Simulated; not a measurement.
# EuZn2Sb2: easy axis and its convergence

Spin–orbit coupling ties the moments of EuZn2Sb2 to the lattice. Along which direction, and how strongly?

Calculated with an electronic-structure code; PBEsol with U = 6 eV on Eu f; plane-wave spin-polarised DFT, collinear, default PAW files, self-consistent single point.

### 1. The structure

Symmetry: P-3m1, No. 164, trigonal system. Conventional cell: a = 4.511 Å, b = 4.511 Å, c = 7.523 Å, α = 90.00°, β = 90.00°, γ = 120.00°. Eu has 6 Sb at 3.29 Å nearest. Zn has 4 Sb at 2.70 to 2.79 Å nearest. Sb has 4 Zn at 2.70 to 2.79 Å and 3 Eu at 3.29 Å nearest. Farther neighbours are not listed.

### 2. The magnetic state

The anisotropy is taken about the ferromagnetic state from the start «ferro +», the lowest with moments of 2 typed orders that finished; other orders were not tried. Wavevectors q are in fractions of the reciprocal vectors of the smallest cell of the crystal, not of the conventional one.

input.yaml reads:

```yaml
crystal:
  lattice:
    - [4.5108652591, 0.0, 0.0]
    - [-2.2554326296, 3.9065239075, 0.0]
    - [0.0, 0.0, 7.52254615]
  atoms:
    - { symbol: Eu, position: [0.0, 0.0, 0.0], spin: 7.0 }
    - { symbol: Zn, position: [0.66666667, 0.33333333, 0.36150299] }
    - { symbol: Zn, position: [0.33333333, 0.66666667, 0.63849701] }
    - { symbol: Sb, position: [0.66666667, 0.33333333, 0.73257433] }
    - { symbol: Sb, position: [0.33333333, 0.66666667, 0.26742567] }
magnetization:
  spin_polarized: true
kpoints:
  mp_grid: { grid: [10, 10, 6] }
hamiltonian:
  xc: pbesol
  hubbard: { sites: [{ species: Eu, l: f, u_eff: 6.0 }] }
scf:
  occupations: { method: fermi_dirac, width: 0.05 }
  lower_state_search: "off"
checkpoint:
  write: ground.run
  compress: false
  write_wavefunctions: false
  write_every: 100000
```

Started as:

```bash
$ dft run input.yaml --threads 4 --pin off --max-ram 8192MiB --backend cpu --events-out ev --progress --plain --runs-dir out
```

Numbers of over 12 decimals in the logs are rounded to 6 here.

The log of the run:

```text
Eu: projections on atomic orbitals take those of the free atom [Kr 4d10] 4f7 5s2 5p6 5d0 6s2, of charge +0.00 (hamiltonian.pseudopotentials.projection_atoms); the dataset's partial waves leave at most 1.0e-3 of an orbital's norm unspanned inside its sphere
Zn: projections on atomic orbitals take those of the free atom [Ar] 3d10 4s2, of charge +0.00 (hamiltonian.pseudopotentials.projection_atoms); the dataset's partial waves leave at most 6.8e-7 of an orbital's norm unspanned inside its sphere
Sb: projections on atomic orbitals take those of the free atom [Kr] 4d10 5s2 5p3, of charge +0.00 (hamiltonian.pseudopotentials.projection_atoms); the dataset's partial waves leave at most 3.6e-6 of an orbital's norm unspanned inside its sphere
Engine: dft, aarch64-unknown-linux-gnu
Pseudopotentials: kind: paw
Pseudopotential: Eu, paw, valence charge 17, recommended cutoff 420 eV (normal), Eu.paw
Pseudopotential: Zn, paw, valence charge 12, recommended cutoff 420 eV (normal), Zn.paw
Pseudopotential: Sb, paw, valence charge 15, recommended cutoff 420 eV (normal), Sb.paw
Functional definition: PBEsol
  exchange = pbesol_x
  correlation = pbesol_c
Crystal: 5 atoms, lattice volume = 132.561 Å³
Basis set: ecut = 420 eV, 2575 PW (Γ)
Bands: 47, of which v1, the nominal top of the filled ones, is band 36 counted from 1 (35 counted from 0)
Symmetry: 12 space group operations
Space group: P-3m1 (ITA 164), of the structure as read, at distance tolerance 5.1e-5 Å
Magnetic group: BNS 164.85 (UNI 1315), of the structure as read, at distance tolerance 5.1e-5 Å
k-points: 72 of 600
Non-local potential: Eu, projectors of the file, l = 0: 3, l = 1: 2, l = 2: 2, l = 3: 3
Non-local potential: Zn, projectors of the file, l = 0: 2, l = 1: 2, l = 2: 3, l = 3: 1
Non-local potential: Sb, projectors of the file, l = 0: 2, l = 1: 2, l = 2: 2, l = 3: 2
PAW form: soft (Blöchl's): semilocal exchange-correlation on the pseudo side does not see the compensation charge
PAW frozen core: Eu, regenerated for the run's functional, and the local potential with it (the file was generated under x = pbe(κ = 0.804, μ = 0.219515), c = pbe(β = 0.066725))
PAW frozen core: Zn, regenerated for the run's functional, and the local potential with it (the file was generated under x = pbe(κ = 0.804, μ = 0.219515), c = pbe(β = 0.066725))
PAW frozen core: Sb, regenerated for the run's functional, and the local potential with it (the file was generated under x = pbe(κ = 0.804, μ = 0.219515), c = pbe(β = 0.066725))
PAW one-centre angular grid: Eu, 590 points (default); XC on 64 Gauss nodes
PAW one-centre angular grid: Zn, 590 points (default); XC on 64 Gauss nodes
PAW one-centre angular grid: Sb, 590 points (default); XC on 64 Gauss nodes
Initial density: superposition of atomic densities (chi_scale 0.1, normalization cell)
Starting moments: Σ|m| = 7 μB on 1 of 5 sites
Initial wavefunctions: pseudopotential atomic-orbital guess
Functional: x = pbesol(κ = 0.804, μ = 0.123457), c = pbesol(β = 0.046)
SCF iter   1: F=—  HF=-28043.655591 eV  |F-HF|=—  |Δ(HF+E_count)|=         —  Δρ=1.79e-1 (↑1.79e-1 ↓1.35e-1)  dr2=7.07e0  dr2_m=2.96e1  M=7.074 μB ∫|m|=7.673 μB  β_m=1.00  ethr=3.10e-3  ⟨swp⟩=7.0  Hψ=28163  notcnv=0
preconditioner: auto → Kerker (q_TF=auto, 2.459 Å⁻¹)  [metal: Δε(μ)=0.004 eV  Ē_g=9.954 eV  σ=0.050 eV  W_gap=0.02  n_scr=34 (ndim 8)  ℏωp=22.6 eV  f_vac=0.016  D(μ)=0.69/eV (n_scr^D=2)]
spin=Collinear: Kerker preconditioning applied to the charge; magnetization (m = ρ↑ − ρ↓) channel mixes plain (no charge-response kernel on spin).
SCF iter   2: F=—  HF=-28035.388228 eV  |F-HF|=—  |Δ(HF+E_count)|=    8.27e0  Δρ=3.39e-2 (↑3.39e-2 ↓1.70e-2)  dr2=2.56e0  dr2_m=6.10e-1  M=7.005 μB ∫|m|=7.406 μB  β_m=1.00  ethr=3.10e-3  ⟨swp⟩=3.0  Hψ=17236  notcnv=0  defer=635
[...]
SCF iter   7: F=—  HF=-28044.290241 eV  |F-HF|=—  |Δ(HF+E_count)|=   3.78e-1  Δρ=5.39e-3 (↑5.39e-3 ↓7.30e-4)  dr2=3.33e-2  dr2_m=8.77e-3  M=6.993 μB ∫|m|=7.196 μB  β_m=0.30  ethr=3.02e-5  ⟨swp⟩=3.2  Hψ=13447  notcnv=0  defer=544
SCF iter   8: F=—  HF=-28044.398839 eV  |F-HF|=—  |Δ(HF+E_count)|=   1.09e-1  Δρ=1.41e-3 (↑1.41e-3 ↓7.88e-4)  dr2=2.34e-3  dr2_m=9.30e-4  M=6.995 μB ∫|m|=7.206 μB  β_m=1.00  ethr=3.02e-5  ⟨swp⟩=2.5  Hψ=12579  notcnv=0  defer=544
SCF iter   9: F=—  HF=-28044.465799 eV  |F-HF|=—  |Δ(HF+E_count)|=   6.70e-2  Δρ=4.60e-4 (↑4.08e-4 ↓4.60e-4)  dr2=5.47e-4  dr2_m=3.44e-5  M=6.996 μB ∫|m|=7.207 μB  β_m=1.00  ethr=3.30e-6  ⟨swp⟩=2.2  Hψ=11499  notcnv=0  defer=544
SCF iter  10: F=—  HF=-28044.495953 eV  |F-HF|=—  |Δ(HF+E_count)|=   3.02e-2  Δρ=4.60e-4 (↑4.60e-4 ↓2.68e-4)  dr2=3.93e-4  dr2_m=8.71e-5  M=6.996 μB ∫|m|=7.206 μB  β_m=0.30  ethr=7.71e-7  ⟨swp⟩=2.3  Hψ=11857  notcnv=0  defer=544
SCF iter  11: F=—  HF=-28044.510279 eV  |F-HF|=—  |Δ(HF+E_count)|=   1.43e-2  Δρ=5.15e-4 (↑5.15e-4 ↓1.29e-4)  dr2=2.62e-4  dr2_m=8.26e-5  M=6.996 μB ∫|m|=7.205 μB  β_m=0.30  ethr=5.53e-7  ⟨swp⟩=2.0  Hψ=11341  notcnv=0  defer=544
Mixer restart at iter 11: flushing history
spin-set hold released at iteration 11 (settled: charge residual and site-moment steps within their bounds): the magnetisation degrees of freedom join the quasi-Newton model from the next iteration; the mixer history was flushed
SCF iter  12: F=—  HF=-28044.517436 eV  |F-HF|=—  |Δ(HF+E_count)|=   7.16e-3  Δρ=1.65e-4 (↑1.65e-4 ↓1.51e-4)  dr2=1.70e-5  dr2_m=2.23e-5  M=6.996 μB ∫|m|=7.206 μB  β_m=0.65  ethr=3.69e-7  ⟨swp⟩=2.0  Hψ=11291  notcnv=0  defer=544
SCF iter  13: F=—  HF=-28044.525428 eV  |F-HF|=—  |Δ(HF+E_count)|=   7.99e-3  Δρ=8.52e-4 (↑8.52e-4 ↓8.16e-5)  dr2=6.43e-4  dr2_m=2.57e-4  M=6.995 μB ∫|m|=7.203 μB  β_m=0.52  ethr=2.40e-8  ⟨swp⟩=3.1  Hψ=17561  notcnv=0  defer=544
SCF iter  14: F=—  HF=-28044.525022 eV  |F-HF|=—  |Δ(HF+E_count)|=   4.06e-4  Δρ=1.17e-4 (↑1.17e-4 ↓8.05e-5)  dr2=4.49e-6  dr2_m=1.13e-5  M=6.996 μB ∫|m|=7.205 μB  β_m=0.76  ethr=2.40e-8  ⟨swp⟩=2.7  Hψ=12564  notcnv=0  defer=544
SCF iter  15: F=—  HF=-28044.525030 eV  |F-HF|=—  |Δ(HF+E_count)|=   7.71e-6  Δρ=3.02e-5 (↑3.02e-5 ↓1.52e-5)  dr2=1.60e-6  dr2_m=4.51e-7  M=6.996 μB ∫|m|=7.205 μB  β_m=0.88  ethr=6.33e-9  ⟨swp⟩=2.0  Hψ=11719  notcnv=0  defer=544
SCF iter  16: F=—  HF=-28044.525030 eV  |F-HF|=—  |Δ(HF+E_count)|=   5.07e-7  Δρ=1.17e-5 (↑1.17e-5 ↓1.15e-5)  dr2=7.27e-7  dr2_m=2.09e-9  M=6.996 μB ∫|m|=7.205 μB  β_m=0.76  ethr=2.25e-9  ⟨swp⟩=2.0  Hψ=10188  notcnv=0  defer=544
SCF iter  17: F=—  HF=-28044.525030 eV  |F-HF|=—  |Δ(HF+E_count)|=   1.05e-7  Δρ=4.53e-6 (↑4.53e-6 ↓4.41e-6)  dr2=3.33e-7  dr2_m=1.54e-9  M=6.996 μB ∫|m|=7.205 μB  β_m=0.88  ethr=1.02e-9  ⟨swp⟩=2.0  Hψ=8093  notcnv=0  defer=544
SCF iter  18: F=-28044.525030 eV  HF=-28044.525030 eV  |F-HF|=1.14e-8  |Δ(HF+E_count)|=   1.09e-7  Δρ=1.76e-6 (↑1.71e-6 ↓1.76e-6)  dr2=8.15e-8  dr2_m=4.58e-11  M=6.996 μB ∫|m|=7.205 μB  ethr=1.41e-10  ⟨swp⟩=13.1  Hψ=30729  notcnv=0
SCF 1 converged in 18 iterations: F = -28044.525030 eV  dr2 = 8.15e-8
[...]
SCF converged after 18 iterations
Magnetization: 6.9958 μB (38.9979 up, 32.0021 down)
Absolute magnetization: 7.2066 μB (∫|ρ↑−ρ↓|, with the PAW one-centre terms)
Spin contamination: 0.0256 ħ² per cell (⟨S²⟩ above its minimum at these occupations)
Per-site moments (μB) at R_I (Å): [(6.930706, 1.357474), (-0.00859549, 1.113252), (-0.00859549, 1.113252), (-0.023095, 1.113252), (-0.023095, 1.113252)]
Free energy (F): -28044.525030 eV
Harris-Foulkes:  -28044.525030 eV  (|F-HF|=1.14e-8)
Internal energy: -28044.522212 eV  (E = F + TS)
E sigma→0 (E₀):  -28044.523621 eV
Entropy (-TS):   -0.002818 eV (-0.564 meV/atom)
Fermi energy:    9.501365 eV
--- Per-component energies (eV) ---
  E_band       = -318.423971
  E_kinetic    = 1029.104554
  E_local      = -8868.217028  (includes V_loc(G=0)·N_el)
  E_nonlocal   = 2442.111001
  E_hartree    = 3806.320763
  E_xc         = -721.366959
  E_vxc        = -499.612076  (∫ρ·V_xc dr)
  E_hubbard    = 0.096879  (on-site DFT+U / exact-exchange correction)
  E_vhub       = -20.771783  (the Hubbard potential's part of the band-sum identity)
  E_paw        = -18874.223953  (= ΣΔE_a)
  E_vpaw       = -2013.676074  (= ΣTr[D̂ρ^β])
  E_aug_tail   = -0.000712  (compensation charges beyond the density's cutoff)
  E_ewald      = -6861.192012
  E_core_change = 2.845255  (= ΣΔE_core)
  E_smearing   = -0.002818  (= −TS)
  E_closure    = -0.000000  (closes the sum)
  Σ components = -28044.525030   (vs F -28044.525030, Δ=0.00e0)
Occupation matrices written to <dir>
```

The job ended after 29 s (4 threads of Arm Neoverse V2, shared host; peak memory 1.1 GiB; 1.8 min of CPU time).

Reading the cycles: dr2 is the Hartree energy of the density residual (eV), the measure of convergence; HF is the Harris–Foulkes estimate of the energy, which meets the free energy F at convergence.

Site moment by atom:

```tsv
atom	site moment (μB)
Eu1	6.93
Zn2	-0.01
Zn3	-0.01
Sb4	-0.02
Sb5	-0.02
```

### 3. Anisotropy on a 6×6×4 mesh

Without spin–orbit coupling the computed energy does not depend on the moments' direction. This run adds it in second variation and turns the moments along several directions.

input.yaml, the sections that differ from step 2:

```yaml
crystal:
  lattice:
    - [4.5108652591, 0.0, 0.0]
    - [-2.2554326296, 3.9065239075, 0.0]
    - [0.0, 0.0, 7.52254615]
  atoms:
    - { symbol: Eu, position: [0.0, 0.0, 0.0], spin: 6.9 }
    - { symbol: Zn, position: [0.66666667, 0.33333333, 0.36150299] }
    - { symbol: Zn, position: [0.33333333, 0.66666667, 0.63849701] }
    - { symbol: Sb, position: [0.66666667, 0.33333333, 0.73257433] }
    - { symbol: Sb, position: [0.33333333, 0.66666667, 0.26742567] }
output:
  eigenstates:
    nscf_kmesh: { grid: [6, 6, 4] }
    top_band: c108
    magnetocrystalline_anisotropy: {}
checkpoint:
  read: ground.run
# magnetization, kpoints, hamiltonian, scf: as in step 2
```

The log of the run:

```text
Warning: checkpoint.read: spin seed differs: saved …, current …; the loaded state replaces the seed-built initial guess (but the starting_ns of a DFT+U solve that opens without the state's occupation matrices), so the run may converge into the producing seed's basin, or, where the symmetry group that follows from this deck's starting moments and starting_ns does not hold the saved magnetisation, lose that magnetisation at its first build. Where atoms have moved since the state was saved, this difference can also decide whether moments are moved with them. A self-consistent run of this deck without the state starts from its starting moments and, under a DFT+U term, its starting_ns
[...]
Crystal: 5 atoms, lattice volume = 132.561 Å³
Basis set: ecut = 420 eV, 2575 PW (Γ)
Bands: 47, of which v1, the nominal top of the filled ones, is band 36 counted from 1 (35 counted from 0)
[... 1 set-up line left out ...]
[...]
k-points: 72 of 600
[...]
Stability of the state it starts from, as read at its close in the collinear treatment: not read negative (Ritz values of 1 − χ₀K, real part plus size of imaginary part, from 0.90 to 0.95, by its mixing steps under the symmetry group of the SCF that read it); its run was given moments
Starting moments: Σ|m| = 6.9 μB on 1 of 5 sites; this step starts from the density that it was given
[...]
iter 1 solved again at ethr=6.14e-7 eV; its pass at ethr=3.10e-3 eV (dr2=4.36e-4 eV) is discarded
SCF iter   1: F=—  HF=-28044.525031 eV  |F-HF|=—  |Δ(HF+E_count)|=         —  Δρ=1.92e-6 (↑1.92e-6 ↓1.83e-6)  dr2=8.30e-8  dr2_m=2.80e-10  M=6.996 μB ∫|m|=7.205 μB  β_m=0.30  ethr=6.14e-7  ⟨swp⟩=3.2  Hψ=49306  notcnv=0
eigensolver tolerance schedule: the retry pair's looser diagonalisation over-reported the residual by 5252.53 of it (diagonalisation noise at an unbounded share of the residual, at the tolerance the schedule requests for it); recorded, not acted on — ethr = c·dr2/N_el stays at c = 1.0e-1
[...]
SCF iter   2: F=—  HF=-28044.525030 eV  |F-HF|=—  |Δ(HF+E_count)|=   3.34e-7  Δρ=1.59e-6 (↑1.59e-6 ↓1.57e-6)  dr2=6.61e-8  dr2_m=6.56e-11  M=6.996 μB ∫|m|=7.205 μB  β_m=0.65  ethr=1.17e-10  ⟨swp⟩=9.0  Hψ=29998  notcnv=0
SCF iter   3: F=-28044.525030 eV  HF=-28044.525030 eV  |F-HF|=6.47e-9  |Δ(HF+E_count)|=   1.39e-8  Δρ=1.33e-6 (↑1.33e-6 ↓1.06e-6)  dr2=2.66e-8  dr2_m=2.47e-10  M=6.996 μB ∫|m|=7.205 μB  ethr=9.31e-11  ⟨swp⟩=1.0  Hψ=14532  notcnv=0
SCF 1 converged in 3 iterations: F = -28044.525030 eV  dr2 = 2.66e-8
[...]
NSCF: frozen V_eff on 24 k-points
Magnetocrystalline anisotropy: 0 of 24 k-points coupled
Magnetocrystalline anisotropy: 24 of 24 k-points coupled
SCF converged after 3 iterations
Magnetization: 6.9958 μB (38.9979 up, 32.0021 down)
Absolute magnetization: 7.2067 μB (∫|ρ↑−ρ↓|, with the PAW one-centre terms)
[...]
Per-site moments (μB) at R_I (Å): [(6.930703, 1.357474), (-0.00859554, 1.113252), (-0.00859554, 1.113252), (-0.023096, 1.113252), (-0.023096, 1.113252)]
Free energy (F): -28044.525030 eV
[...]
Internal energy: -28044.522212 eV  (E = F + TS)
E sigma→0 (E₀):  -28044.523621 eV
Entropy (-TS):   -0.002818 eV (-0.564 meV/atom)
Fermi energy:    9.501377 eV
[...]
--- Band table (eV; the first three rows and the last of 144) ---
  k-point 0 ↑: bands = [... 32 lower, 7.2201, 7.2867, 8.0449, 8.0449, 9.1863, 9.7558, 9.7558, 9.9394, ... 7 higher]
  k-point 1 ↑: bands = [... 32 lower, 7.2205, 7.2867, 8.1245, 8.1245, 9.0106, 9.2431, 9.5523, 9.5523, ... 7 higher]
  k-point 2 ↑: bands = [... 32 lower, 7.2216, 7.2867, 8.0321, 8.3433, 8.3433, 9.1464, 9.1464, 9.2008, ... 7 higher]
  k-point 71 ↓: bands = [... 32 lower, 11.1149, 11.1450, 13.0650, 13.3798, 13.4868, 14.0287, 14.3320, 14.8631, ... 7 higher]
Occupation matrices written to <dir>
```

It took 85 s on 4 threads; peak memory 1.1 GiB.

This step gave:

- free energy: -28044.5250 eV
- magnetization: 6.996 μB
- symmetry operations: 12
- final state: ferromagnetic
- electrons in the Hubbard shells: 6.989 electrons
- kernel scale: 1.007
- Goldstone residual: 0.01345
- uniaxial constants K1, K2: -0.5105, 0.001079 meV
- K1, K2 by tetrahedra: -0.3897, 0.02823 meV

Force theorem, second variation; meV a cell from the first direction. Anisotropy, by row:

```tsv
x	y	z	energy (meV)	energy tetrahedra (meV)	beyond first order (meV)	on atom Eu1 (meV)	on atom Zn2 (meV)	on atom Zn3 (meV)	on atom Sb4 (meV)	on atom Sb5 (meV)
0	0	1	0	0	0.1113	0	0	0	0	0
1	0	0	-0.5094	-0.3615	0.1079	-0.26	-0.003636	-0.003636	0.01785	0.01785
0.866	0.5	0	-0.5094	-0.3614	0.1079	-0.26	-0.003636	-0.003636	0.01783	0.01783
0.7071	0	0.7071	-0.255	-0.1878	0.1055	-0.1278	-0.0017	-0.0017	0.01192	0.01192
0.6124	0.3535	0.7071	-0.2568	-0.1893	0.1057	-0.1295	-0.001717	-0.001717	0.01114	0.01114
```

Energies count from the first direction. A cell here is the cell of the run, with 5 atoms. «Beyond first order» is the run's estimate of what its approximation leaves out. The last columns give the parts found on single atoms, which need not add up to the whole.

The directions spread over 0.509 meV a cell, the easiest of those tried, (0.87, 0.50, 0.00), lying 90° from the conventional c axis. The largest of the run's measures of uncertainty (scatter between sub-meshes where computed, gap between the sums, terms beyond first order) is 0.148 meV.

### 4. Anisotropy on a 12×12×6 mesh

Differences of this size are sensitive to the sampling, so the pass is repeated on another mesh.

Edit input.yaml of step 3 so:

```diff
@@ -23,3 +23,3 @@
   eigenstates:
-    nscf_kmesh: { grid: [6, 6, 4] }
+    nscf_kmesh: { grid: [12, 12, 6] }
     top_band: c108
```

The log of the run:

```text
[...]
Crystal: 5 atoms, lattice volume = 132.561 Å³
Basis set: ecut = 420 eV, 2575 PW (Γ)
Bands: 47, of which v1, the nominal top of the filled ones, is band 36 counted from 1 (35 counted from 0)
[... 1 set-up line left out ...]
[...]
k-points: 72 of 600
[...]
SCF iter   3: F=-28044.525030 eV  HF=-28044.525030 eV  |F-HF|=6.47e-9  |Δ(HF+E_count)|=   1.39e-8  Δρ=1.33e-6 (↑1.33e-6 ↓1.06e-6)  dr2=2.66e-8  dr2_m=2.47e-10  M=6.996 μB ∫|m|=7.205 μB  ethr=9.31e-11  ⟨swp⟩=1.0  Hψ=14532  notcnv=0
SCF 1 converged in 3 iterations: F = -28044.525030 eV  dr2 = 2.66e-8
[...]
Magnetocrystalline anisotropy: 0 of 100 k-points coupled
Magnetocrystalline anisotropy: 44 of 100 k-points coupled
Magnetocrystalline anisotropy: 88 of 100 k-points coupled
Magnetocrystalline anisotropy: 100 of 100 k-points coupled
WARN: output.eigenstates.magnetocrystalline_anisotropy: its error can be most of it. The directions' energies differ by 1.63e-4 eV, and taking the induced magnetisation to first order in the spin–orbit coupling leaves an estimated error of 1.11e-4 eV. Compare self-consistent runs with magnetization.spin_orbit
SCF converged after 3 iterations
Magnetization: 6.9958 μB (38.9979 up, 32.0021 down)
Absolute magnetization: 7.2067 μB (∫|ρ↑−ρ↓|, with the PAW one-centre terms)
[...]
Per-site moments (μB) at R_I (Å): [(6.930703, 1.357474), (-0.00859554, 1.113252), (-0.00859554, 1.113252), (-0.023096, 1.113252), (-0.023096, 1.113252)]
Free energy (F): -28044.525030 eV
[...]
Internal energy: -28044.522212 eV  (E = F + TS)
E sigma→0 (E₀):  -28044.523621 eV
Entropy (-TS):   -0.002818 eV (-0.564 meV/atom)
Fermi energy:    9.501377 eV
[...]
--- Band table (eV; the first three rows and the last of 144) ---
  k-point 0 ↑: bands = [... 32 lower, 7.2201, 7.2867, 8.0449, 8.0449, 9.1863, 9.7558, 9.7558, 9.9394, ... 7 higher]
  k-point 1 ↑: bands = [... 32 lower, 7.2205, 7.2867, 8.1245, 8.1245, 9.0106, 9.2431, 9.5523, 9.5523, ... 7 higher]
  k-point 2 ↑: bands = [... 32 lower, 7.2216, 7.2867, 8.0321, 8.3433, 8.3433, 9.1464, 9.1464, 9.2008, ... 7 higher]
  k-point 71 ↓: bands = [... 32 lower, 11.1149, 11.1450, 13.0650, 13.3798, 13.4868, 14.0287, 14.3320, 14.8631, ... 7 higher]
Occupation matrices written to <dir>
```

Elapsed: 2.6 min, on 4 threads; peak memory 2.2 GiB.

Numbers from this step:

```yaml
free_energy: -28044.5250 eV
magnetization: 6.996 μB
symmetry_operations: 12
final_state: ferromagnetic
electrons_in_the_hubbard_shells: 6.989 electrons
kernel_scale: 1.006
goldstone_residual: 0.01343
uniaxial_constants_k1_k2: -0.1598, -0.003598 meV
k1_k2_by_tetrahedra: -0.1451, -0.01135 meV
```

Force theorem, second variation; meV a cell from the first direction. Anisotropy, by row:

```tsv
x	y	z	energy (meV)	energy tetrahedra (meV)	beyond first order (meV)	spread (meV)	spread tetrahedra (meV)	on atom Eu1 (meV)	on atom Zn2 (meV)	on atom Zn3 (meV)	on atom Sb4 (meV)	on atom Sb5 (meV)
0	0	1	0	0	0.1113	0	0	0	0	0	0	0
1	0	0	-0.1633	-0.1568	0.1076	0.3361	0.4026	-0.1324	-0.004905	-0.004905	-1.81e-4	-1.81e-4
0.866	0.5	0	-0.1634	-0.1561	0.1076	0.3363	0.4057	-0.1324	-0.004905	-0.004905	-1.95e-4	-1.95e-4
0.7071	0	0.7071	-0.08078	-0.07544	0.1056	0.176	0.2042	-0.06402	-0.002395	-0.002395	3.73e-5	3.73e-5
0.6124	0.3535	0.7071	-0.08257	-0.07796	0.1056	0.1731	0.1956	-0.06564	-0.002414	-0.002414	-2.39e-4	-2.39e-4
```

The directions spread over 0.163 meV a cell, the easiest of those tried, (0.87, 0.50, 0.00), lying 90° from the conventional c axis. The largest of the run's measures of uncertainty (scatter between sub-meshes where computed, gap between the sums, terms beyond first order) is 0.406 meV.

### 5. Convergence

```tsv
mesh	range of energies (meV a cell)	easiest, from c (°)	time
6×6×4	0.509	90	85 s
12×12×6	0.163	90	2.6 min
```

### 6. What came out

- spread of the directions' energies: 0.163 meV a cell
- largest measure of uncertainty: 0.406 meV

In words: The easy direction is not determined: the directions spread over 0.163 meV a cell, while its error estimate, its scatter between sub-meshes or the gap between its two sums reaches 0.406 meV. Between the last two meshes the direction of the smeared sum stays and the size goes from 0.509 to 0.163 meV, so the size is not converged.

To bear in mind: The dipole–dipole energy is not included. The cell is a computed entry of a database, at its computed volume; whether it is the phase that this substance takes at low temperature was not checked, so the results belong to this structure alone. The program's own search for lower states was off in the run that this rests on. The 4f shell is half filled, so it carries no orbital moment to first order.

[Logs and program files are shortened in this print: banners, set-up blocks, solver, clock and traceback lines can be left out without a mark of their own.]

[Logs are printed without paths, hosts, clocks, repeated set-up lines and the standing remarks that a program may print on its own settings, such as how far it seeks lower states.]

[Hosts, paths, dates, database ids (printed as entryN), source tags and the programs' standing remarks are cut or masked in the printed files.]

[Where a cell is said to come from a database of computed structures, the database is the Materials Project.]
